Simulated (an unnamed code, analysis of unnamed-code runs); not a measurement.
# C_i (7-fold void) in MgB2C2 (Pnnm), charge −1, part 2 of 2

One charge state (−1) of a self-interstitial in MgB2C2 (Pnnm), run in a cell of 60 host atoms with 1 C put in.

unnamed code; plane-wave PAW DFT, PBEsol; relaxation and single points of a defect supercell at fixed charge in a uniform background.

So far. Step 2 (Relaxation, PBEsol): Among the atoms that came to bonding distance: B10–C61 1.63 Å (from 2.42); C13–C61 1.52 Å (from 2.12); B30–C61 1.63 Å (from 2.41).

## (3) Single point

Level of this step: plane-wave PAW DFT, PBEsol; single point of a charged defect supercell on the structure relaxed with PBEsol; PAW set soft_1 (unnamed code).

This run also reports how far each state near the gap is spread, and the spin density at the nuclei.

File qm1_M1.point/input.yaml:

```yaml
crystal:
  checkpoint: "../qm1_M1.relax_smeared.run"
  host: checkpoint
total_charge: -1
basis:
  ecutwfc: 420
  xc_grid: 2
hamiltonian:
  xc: pbesol
  pseudopotentials: { kind: paw, paw: { folder: soft_1 }, xc_functional: pbe }
kpoints:
  mp_grid: { grid: [1, 1, 1] }
magnetization:
  spin_polarized: true
  initial_magnetization: 1
  spin_locking: { lock_magnetization: hard }
scf:
  occupations: { method: fermi_dirac, width: 0.01 }
  max_iter: 100
output:
  forces: true
  eigenvalues: true
  charged_corrections:
    epsilon: [10.49, 6.47, 9.36]
    static_epsilon: [15.97, 10.3, 13.23]
    defect_position: [0.769781, 0.184633, 0.167734]
  eigenstates: { localisation: true }
  populations: true
  efg: {}
  band_densities: [{ bands: [v1, v1] }, { bands: [c1, c1] }]
  write_density: true
  write_potential: true
  volumetric_format: npy
checkpoint:
  read: "../qm1_M1.relax_smeared.run"
  write: "../qm1_M1.point.run"
  compress: false
  write_wavefunctions: false
  write_every: 100000
```

Started as:

```console
$ dft run input.yaml --threads 4 --pin off --max-ram 7536MiB --backend cpu --events-out ev --progress --plain --runs-dir out
```

Numbers of over 12 decimals in the logs are rounded to 6 here.

Log:

```text
[...]
Warning: at least one further symmetry operation maps every atom of the structure, as the run holds it, onto an atom to within 2.09e-5 (fractional), and is not used: no operation is sought that the atoms, as the run holds them, miss by more than 2.00e-5, [...]
crystal.checkpoint: the structure is that of <dir>, a `relax` run, at its step 15: its result, under pbesol at a charge of -1 e; 61 atoms read, 0 with a starting moment; crystal.structure_sha256 for this input is
[...]
Crystal: 61 atoms, lattice volume = 549.435 Å³
Basis set: ecut = 420 eV, 10723 PW (Γ), exchange–correlation on 120×120×120 points (8 copies of the dense FFT grid, shifted against one another)
Bands: 208, of which v1, the nominal top of the filled ones, is band 147 counted from 1 (146 counted from 0)
Symmetry: 1 space group operations
[...]
k-points: 1
[...]
Starting moments: Σ|m| = 1 μB on 61 of 61 sites; this step starts from the density that it was given
[...]
SCF iter   1: F=—  HF=-32772.152808 eV  |F-HF|=—  |Δ(HF+E_count)|=         —  Δρ=2.48e-7 (↑2.48e-7 ↓2.35e-7)  dr2=1.16e-9  dr2_m=3.29e-11  M=1.000 μB ∫|m|=1.131 μB  β_m=0.30  ethr=1.32e-12  ⟨swp⟩=3.5  Hψ=991  notcnv=0
[...]
SCF iter   2: F=-32772.152808 eV  HF=-32772.152808 eV  |F-HF|=2.04e-10  |Δ(HF+E_count)|=  1.46e-10  Δρ=1.89e-7 (↑1.89e-7 ↓1.86e-7)  dr2=7.00e-10  dr2_m=2.23e-11  M=1.000 μB ∫|m|=1.131 μB  ethr=1.00e-12  ⟨swp⟩=5.5  Hψ=1501  notcnv=0
SCF 1 converged in 2 iterations: F = -32772.152808 eV  dr2 = 7.00e-10
[...]
SCF converged after 2 iterations
Magnetization: 1.0000 μB (147.0000 up, 146.0000 down)
Absolute magnetization: 1.1300 μB (∫|ρ↑−ρ↓|, with the PAW one-centre terms)
[...]
Per-site moments (μB) at R_I (Å): [(0.00720378, 0.864915), (0.000648137, 0.930583), (0.00598484, 0.882939), [... 58 left out ...]
Free energy (F): -32772.152808 eV
[...]
Internal energy: -32772.152808 eV  (E = F + TS)
E sigma→0 (E₀):  -32772.152808 eV
Fermi energy:    8.586276 (↑ 9.074484, ↓ 8.516008) eV
[...]
--- Forces (eV/Å), atoms counted from 1 ---
  atom   1  Mg    -0.00065021    -0.00150466     0.00013518
  atom   2  Mg    -0.00062964    -0.00029825    -0.00010209
  atom   3  Mg    -0.00034521    -0.00196971    -0.00037602
  [... 2 atoms left out ...]
  atom   6  B      0.00195296    -0.00069888    -0.00011657
  [... 5 atoms left out ...]
  atom  12  B      0.00086278    -0.00040284    -0.00096333
  [... 2 atoms left out ...]
  atom  15  C      0.00012006     0.00002340    -0.00017344
  [... 2 atoms left out ...]
  atom  18  C     -0.00044266     0.00161853     0.00159064
  [... 4 atoms left out ...]
  atom  23  Mg    -0.00004750    -0.00223572     0.00050066
  [... 6 atoms left out ...]
  atom  30  B      0.00029485     0.00049280     0.00542037
  [... 1 atom left out ...]
  atom  32  B      0.00078951    -0.00049325     0.00104510
  [... 5 atoms left out ...]
  atom  38  C     -0.00046594     0.00158778    -0.00176137
  [... 22 atoms left out ...]
  atom  61  C     -0.00002876    -0.00011242     0.00036776
  max |Σ_I F_I| component: 1.44e-5 eV/Å
--- PAW observables at the nuclei: V_zz in 10²¹ V/m², potentials from the cell's mean, atoms counted from 1 ---
  [... 4 lines on atoms farther from the defect left out ...]
  atom   3  Mg V_zz =    -1.206603   η = 0.8161   by run symmetry: allowed
            electrostatic potential = -1102.310076 V   contact ρ = 7792.572532 e/Å³   contact ρ_s (e/Å³): all electrons +0.103647, valence +0.105213
  [... 4 lines on atoms farther from the defect left out ...]
  atom   6  B  V_zz =    +3.153956   η = 0.1649   by run symmetry: allowed
[...]
atom  12  B  V_zz =    +3.060260   η = 0.2149   by run symmetry: allowed
[...]
atom  15  C  V_zz =    +3.101282   η = 0.1305   by run symmetry: allowed
[...]
atom  18  C  V_zz =    +2.194041   η = 0.3509   by run symmetry: allowed
[...]
atom  23  Mg V_zz =    -1.206186   η = 0.8163   by run symmetry: allowed
[...]
atom  30  B  V_zz =    -0.669950   η = 0.9080   by run symmetry: allowed
[...]
atom  32  B  V_zz =    +3.060204   η = 0.2149   by run symmetry: allowed
[...]
atom  38  C  V_zz =    +2.194055   η = 0.3509   by run symmetry: allowed
[...]
atom  61  C  V_zz =    +1.916602   η = 0.9777   by run symmetry: allowed
[...]
F Makov-Payne    = n/a  (the rows are of the electrons' constant alone; dft place-levels tells what screens the charge)
[...]
--- Band table (eV) ---
[...]
--- Löwdin populations: 61 sites ---
  site symbol       q [e]    m [muB]
     0     Mg      8.3441    -0.0023
     1     Mg      8.3156    -0.0005
     2     Mg      8.3399     0.0023
  [... 2 atoms left out ...]
     5      B      3.1469    -0.0056
  [... 5 atoms left out ...]
    11      B      3.1571    -0.0010
  [... 2 atoms left out ...]
    14      C      4.5995     0.0056
  [... 2 atoms left out ...]
    17      C      4.6528     0.0003
  [... 4 atoms left out ...]
    22     Mg      8.3399     0.0023
  [... 6 atoms left out ...]
    29      B      3.1812     0.0075
  [... 1 atom left out ...]
    31      B      3.1571    -0.0010
  [... 5 atoms left out ...]
    37      C      4.6528     0.0003
  [... 22 atoms left out ...]
    60      C      4.5363     0.2528
  spilling = 0.005243 (of n_electrons = 293.000000)
--- Band densities, each state counted as filled ---
  window                                       electrons  max residual (eV)  cut levels
  bands: [v1, v1]                    1.000000 + 1.000000             2.8e-6           0
  bands: [c1, c1]                    1.000000 + 1.000000             2.1e-6           0
```

Elapsed: 9.7 s, on 4 threads of Arm Neoverse V2, shared host; peak memory 0.89 GiB.

From eigenstates.tsv, first k-point; energies on the run's zero. The participation number counts the atoms that a state is spread over, of 61; bands count from 0.

| spin | band | energy (eV) | occupation | participation | largest share on | share |
| --- | --- | --- | --- | --- | --- | --- |
| down | 140 | 7.115 | 1.00 | 19.9 | C34 | 0.08 |
| down | 141 | 7.203 | 1.00 | 28.3 | C61 | 0.10 |
| down | 142 | 7.618 | 1.00 | 28.0 | C34 | 0.05 |
| down | 143 | 7.779 | 1.00 | 26.3 | C17 | 0.05 |
| down | 144 | 8.274 | 1.00 | 44.1 | C16 | 0.03 |
| down | 145 | 8.301 | 1.00 | 19.9 | C13 | 0.14 |
| down | 146 | 8.730 | 0.00 | 16.8 | C61 | 0.15 |
| down | 147 | 9.732 | 0.00 | 31.9 | B51 | 0.07 |
| down | 148 | 9.982 | 0.00 | 25.9 | B11 | 0.07 |
| down | 149 | 10.409 | 0.00 | 35.5 | C61 | 0.08 |
| down | 150 | 10.787 | 0.00 | 32.2 | B49 | 0.09 |
| up | 141 | 7.134 | 1.00 | 30.5 | C61 | 0.09 |
| up | 142 | 7.591 | 1.00 | 27.7 | C34 | 0.06 |
| up | 143 | 7.772 | 1.00 | 25.6 | C17 | 0.05 |
| up | 144 | 8.221 | 1.00 | 40.7 | C61 | 0.05 |
| up | 145 | 8.236 | 1.00 | 20.3 | C13 | 0.14 |
| up | 146 | 8.443 | 1.00 | 18.1 | C61 | 0.13 |
| up | 147 | 9.707 | 0.00 | 32.0 | B51 | 0.07 |
| up | 148 | 9.972 | 0.00 | 26.0 | B11 | 0.07 |
| up | 149 | 10.345 | 0.00 | 39.3 | C61 | 0.07 |
| up | 150 | 10.762 | 0.00 | 31.5 | B49 | 0.09 |
| up | 151 | 10.913 | 0.00 | 42.1 | B8 | 0.08 |

Under PBEsol at the zone centre alone, the highest filled state is spin up, spread over 18 of 61 atoms, and the lowest empty one, 0.29 eV above it, is spin down, spread over 17 of 61 atoms.

Löwdin populations of the atoms near the centre, and their excess over far atoms of the same element, which can also hold differences between inequivalent host sites (the log counts sites from 0):

| atom | distance from the centre (Å) | electrons | excess |
| --- | --- | --- | --- |
| C61 | 1.19 | 4.536 | -0.086 |
| C15 | 2.15 | 4.599 | -0.023 |
| B32 | 2.17 | 3.157 | -0.025 |
| B6 | 2.18 | 3.147 | -0.035 |
| B12 | 2.18 | 3.157 | -0.025 |
| Mg23 | 2.35 | 8.340 | 0.016 |
| C38 | 2.36 | 4.653 | 0.030 |
| B30 | 2.36 | 3.181 | -0.001 |

The largest moments in the atoms' spheres: C61 0.10, C13 0.08, C16 0.03, B7 0.03, C20 0.03, C40 0.03 μB.

Isotropic hyperfine couplings from the contact spin densities (Fermi contact term with core polarisation, no dipolar part), the largest:

| atom | isotope | distance from the centre (Å) | contact spin density (e/Å³) | A (MHz) |
| --- | --- | --- | --- | --- |
| B7 | 11B | 3.44 | 0.144 | 30.6 |
| C61 | 13C | 1.19 | 0.103 | 17.1 |
| C13 | 13C | 2.70 | 0.0942 | 15.7 |
| C60 | 13C | 4.95 | 0.0406 | 6.8 |
| C16 | 13C | 3.17 | 0.0324 | 5.4 |
| B10 | 11B | 2.37 | -0.0215 | -4.6 |
| B30 | 11B | 2.36 | -0.0214 | -4.6 |
| Mg23 | 25Mg | 2.35 | 0.104 | -4.2 |
| Mg3 | 25Mg | 2.36 | 0.104 | -4.2 |
| B48 | 11B | 4.19 | -0.0183 | -3.9 |

Spin density in the ab plane at fractional z = 0.168, through the centre, with atoms of Mg and B and C within 0.45 Å of it.

Ten even steps from '0' (0.00 e/Å³) to '9' (0.20 e/Å³), each cell a mean:
```
000000000000000000000000
000000000000000000000000
000000000000000000000001
210000000000000000000002
320000000001000000000001
100000000001000000000012
200000000000000000000002
100000000000211000000000
000000000000111110000000
000000000000000000000000
000000000000000000000000
000000000000000000000000
000000000000000000000000
100000000000000000000001
320000000000000000000002
851000000000000000011003
871000000000000000035401
231000000000000000028930
046310000000000000002530
014541000000000000000583
101342100000000000000485
200011000000000000000134
100001000000000000000012
000001000000000000000000
```
Columns run along a (8.5 Å), rows up along b (8.5 Å). Atoms in or near the plane, at fractional coordinates: Mg at (0.99, 0.53), Mg at (0.51, 0.98), B at (0.31, 0.42), B at (0.80, 0.92), B at (0.20, 0.08), B at (0.69, 0.58), C at (0.05, 0.26), C at (0.49, 0.72), C at (0.49, 0.27), C at (0.00, 0.78), C at (0.90, 0.21).

Electrostatic potential energy in the ab plane at fractional z = 0.168, through the centre, with atoms of Mg and B and C within 0.45 Å of it. With pseudopotentials it is smooth inside the atoms' cores, unlike the true potential.

Values in eV, 13 rows by 16 columns, each cell a mean:
```
  8   9  10   9   8   9   4 -29 -51 -29   4  -4 -30 -22   3   8
  2  10  11  12  12  11   9   4  -4  -2   6   5 -16 -26  -6  -6
-41  -1  12  13  13  12   4 -14  -4   8  10  11   9   5   0 -38
-25  -3  11  13  13  12   3 -39 -44  -3   7   9  11  10   8  -6
  3   8  11  12  12  12  10  -1 -15  -6 -20 -15   5   7   1  -4
-35   0   9   9   9  10   9   8   8   5 -21 -32  -9   5 -16 -50
-50 -13   6   0 -18 -10   6   7   7   8   5  -3   2   8  -1 -37
 -3   3   8   2 -26 -31  -5   7   8   9  10  11  11  10   8   4
-18  -3  10  11   3  -6  -5 -25 -14   8  12  12  11   7   6  -2
-45 -39   2  12  12  11   5 -32 -45  -5  12  13  10 -17 -33 -15
 -5 -13  -6   0   9  11  10   5  -4   4  11  13  12  -7 -42 -28
  8   5 -21 -31 -10   7   4  -2   2   8  11  12  12  11   4   1
  8   8  -1 -21 -14   4  -4 -45 -42  -7   8   6   2   7   9   8
```
Columns run along a (8.5 Å; values clipped at the 3rd and 97th percentile), rows up along b (8.5 Å). Atoms in or near the plane, at fractional coordinates: Mg at (0.99, 0.53), Mg at (0.51, 0.98), B at (0.31, 0.42), B at (0.80, 0.92), B at (0.20, 0.08), B at (0.69, 0.58), C at (0.05, 0.26), C at (0.49, 0.72), C at (0.49, 0.27), C at (0.00, 0.78), C at (0.90, 0.21).

Valence density in the ab plane at fractional z = 0.168, through the centre, with atoms of Mg and B and C within 0.45 Å of it. It is the smooth field of the valence electrons, not physical close to the nuclei.

Ten steps, logarithmic in the rise over the least value, from '_' (0 e/Å³) to '@' (22 e/Å³), each cell a mean:
```
________..........__--%%@@%%--....::::::::......
..____________..____..==##**::....::::::::::::..
::..______________......::::..__....::::--------
--::..____________..::::....________..::----====
==--::__________..::----::....________..::--====
====::..________..::======--....________..::--==
==--::..__________::--======--....________..::--
::::::..__________..::--====--::::..________..::
........____________..::--------::::..______....
==..__________________..::::----::::::..__..++**
%%==____........________....::::::::::::..::##@@
@@**......::::::....________....::::::::....++@@
##++......::::::::......________..........__::++
::..____..::::::::::::....__________________....
::::..____....::------::::..______________....::
----::..____....::--====--::..________......::--
====--::______....--======--::______..::::------
======--..______..::--======::..____..::--======
======--::..______..::--====::..____..::========
----====--....______..::::::::..______..--======
::::::----::....______........__________::------
......::::::::....__........____________..::::::
........::::::::....--**++::____......____......
______....::::::....==@@@@**......::::..........
```
Columns run along a (8.5 Å), rows up along b (8.5 Å). Atoms in or near the plane, at fractional coordinates: Mg at (0.99, 0.53), Mg at (0.51, 0.98), B at (0.31, 0.42), B at (0.80, 0.92), B at (0.20, 0.08), B at (0.69, 0.58), C at (0.05, 0.26), C at (0.49, 0.72), C at (0.49, 0.27), C at (0.00, 0.78), C at (0.90, 0.21).

From the caveats of place-levels on the PBEsol run of this state at the zone centre alone, each cut to its opening words:

- charge −1 (1 μB): it parts from the run at its places by a charge that spreads by about 2.3 Å along one vector (1.3 Å or more is wide), by its potential at epsilon [10.49, 6.47, [...]
- charge −1 (1 μB): its only k-point is the zone centre, where a defect's energies can be off by tenths of an eV or more
- charge −1 (1 μB): its displacements don't fall off away from the defect: farther atoms stand 0.059 Å off the host's places
- charge −1 (1 μB): flagged: stability check not made

## (4) Summary of results

```yaml
charge: −1
total_moment: 1.00 μB, locked in the input
energy_gained_in_the_first_finished_relaxation_of_this_state_as_set_up: 4.50 eV, from the start as set up
largest_displacement_from_the_places_given_at_the_start: 1.19 Å
neighbours_of_c61: C 1.52, B 1.63, B 1.63, Mg 2.14, Mg 2.14, B 2.38 Å
correction_by_place_levels_image_charge_and_alignment_pbesol: -0.01 eV
highest_filled_state_at_the_first_k_point: spin up, spread over 18 of 61 atoms
lowest_empty_state_at_the_first_k_point: 0.29 eV above it, spin down, spread over 17 of 61 atoms
largest_contact_hyperfine_coupling: 31 MHz (11B, B7)
```

At charge −1 the cell relaxes by 4.50 eV from its start (a figure that depends in part on that start) in its first finished relaxation; after the last one (PBEsol) atoms stand up to 1.19 Å from the places given at the start; at the first k-point the highest filled state is spread over 18 of 61 atoms and the lowest empty one lies 0.29 eV above it. place-levels (PBEsol) holds charge −1 at 1 μB, and puts (−1/−2) at 0.66 eV above the valence top, with a gap of 1.25 eV. The energy fell by 4.502 eV from the randomly displaced start; against the sites as typed, C61 ends farthest off, by 1.19 Å, once the mean shift is taken out. C61 ends 1.19 Å from where it was put, so the defect's name tells the start alone. Against a neutral run at the same places, place-levels reads the difference in charge as wide (2.31 Å where it is widest against the cell, wide from 1.34 Å); the carrier so read can be that of either run. Limits: sampling at the zone centre alone can move energies of charged and open-shell states by tenths of an eV or more in cells of this size; the images are only 8.3 Å apart; PBEsol makes the gap too small and tends to spread out bound carriers.

[Logs are printed without paths, hosts, clocks, repeated set-up lines and the standing remarks that a program may print on its own settings, such as how far it seeks lower states.]

[Hosts, paths, dates, database ids (printed as entryN), source tags and the programs' standing remarks are cut or masked in the printed files.]

[A defect's name tells the site on which it was built; relaxed atoms can leave that site.]

[For some hosts the program warned that the k-mesh of the response run may be too coarse for force constants and the static dielectric constant; such warnings are not shown here.]
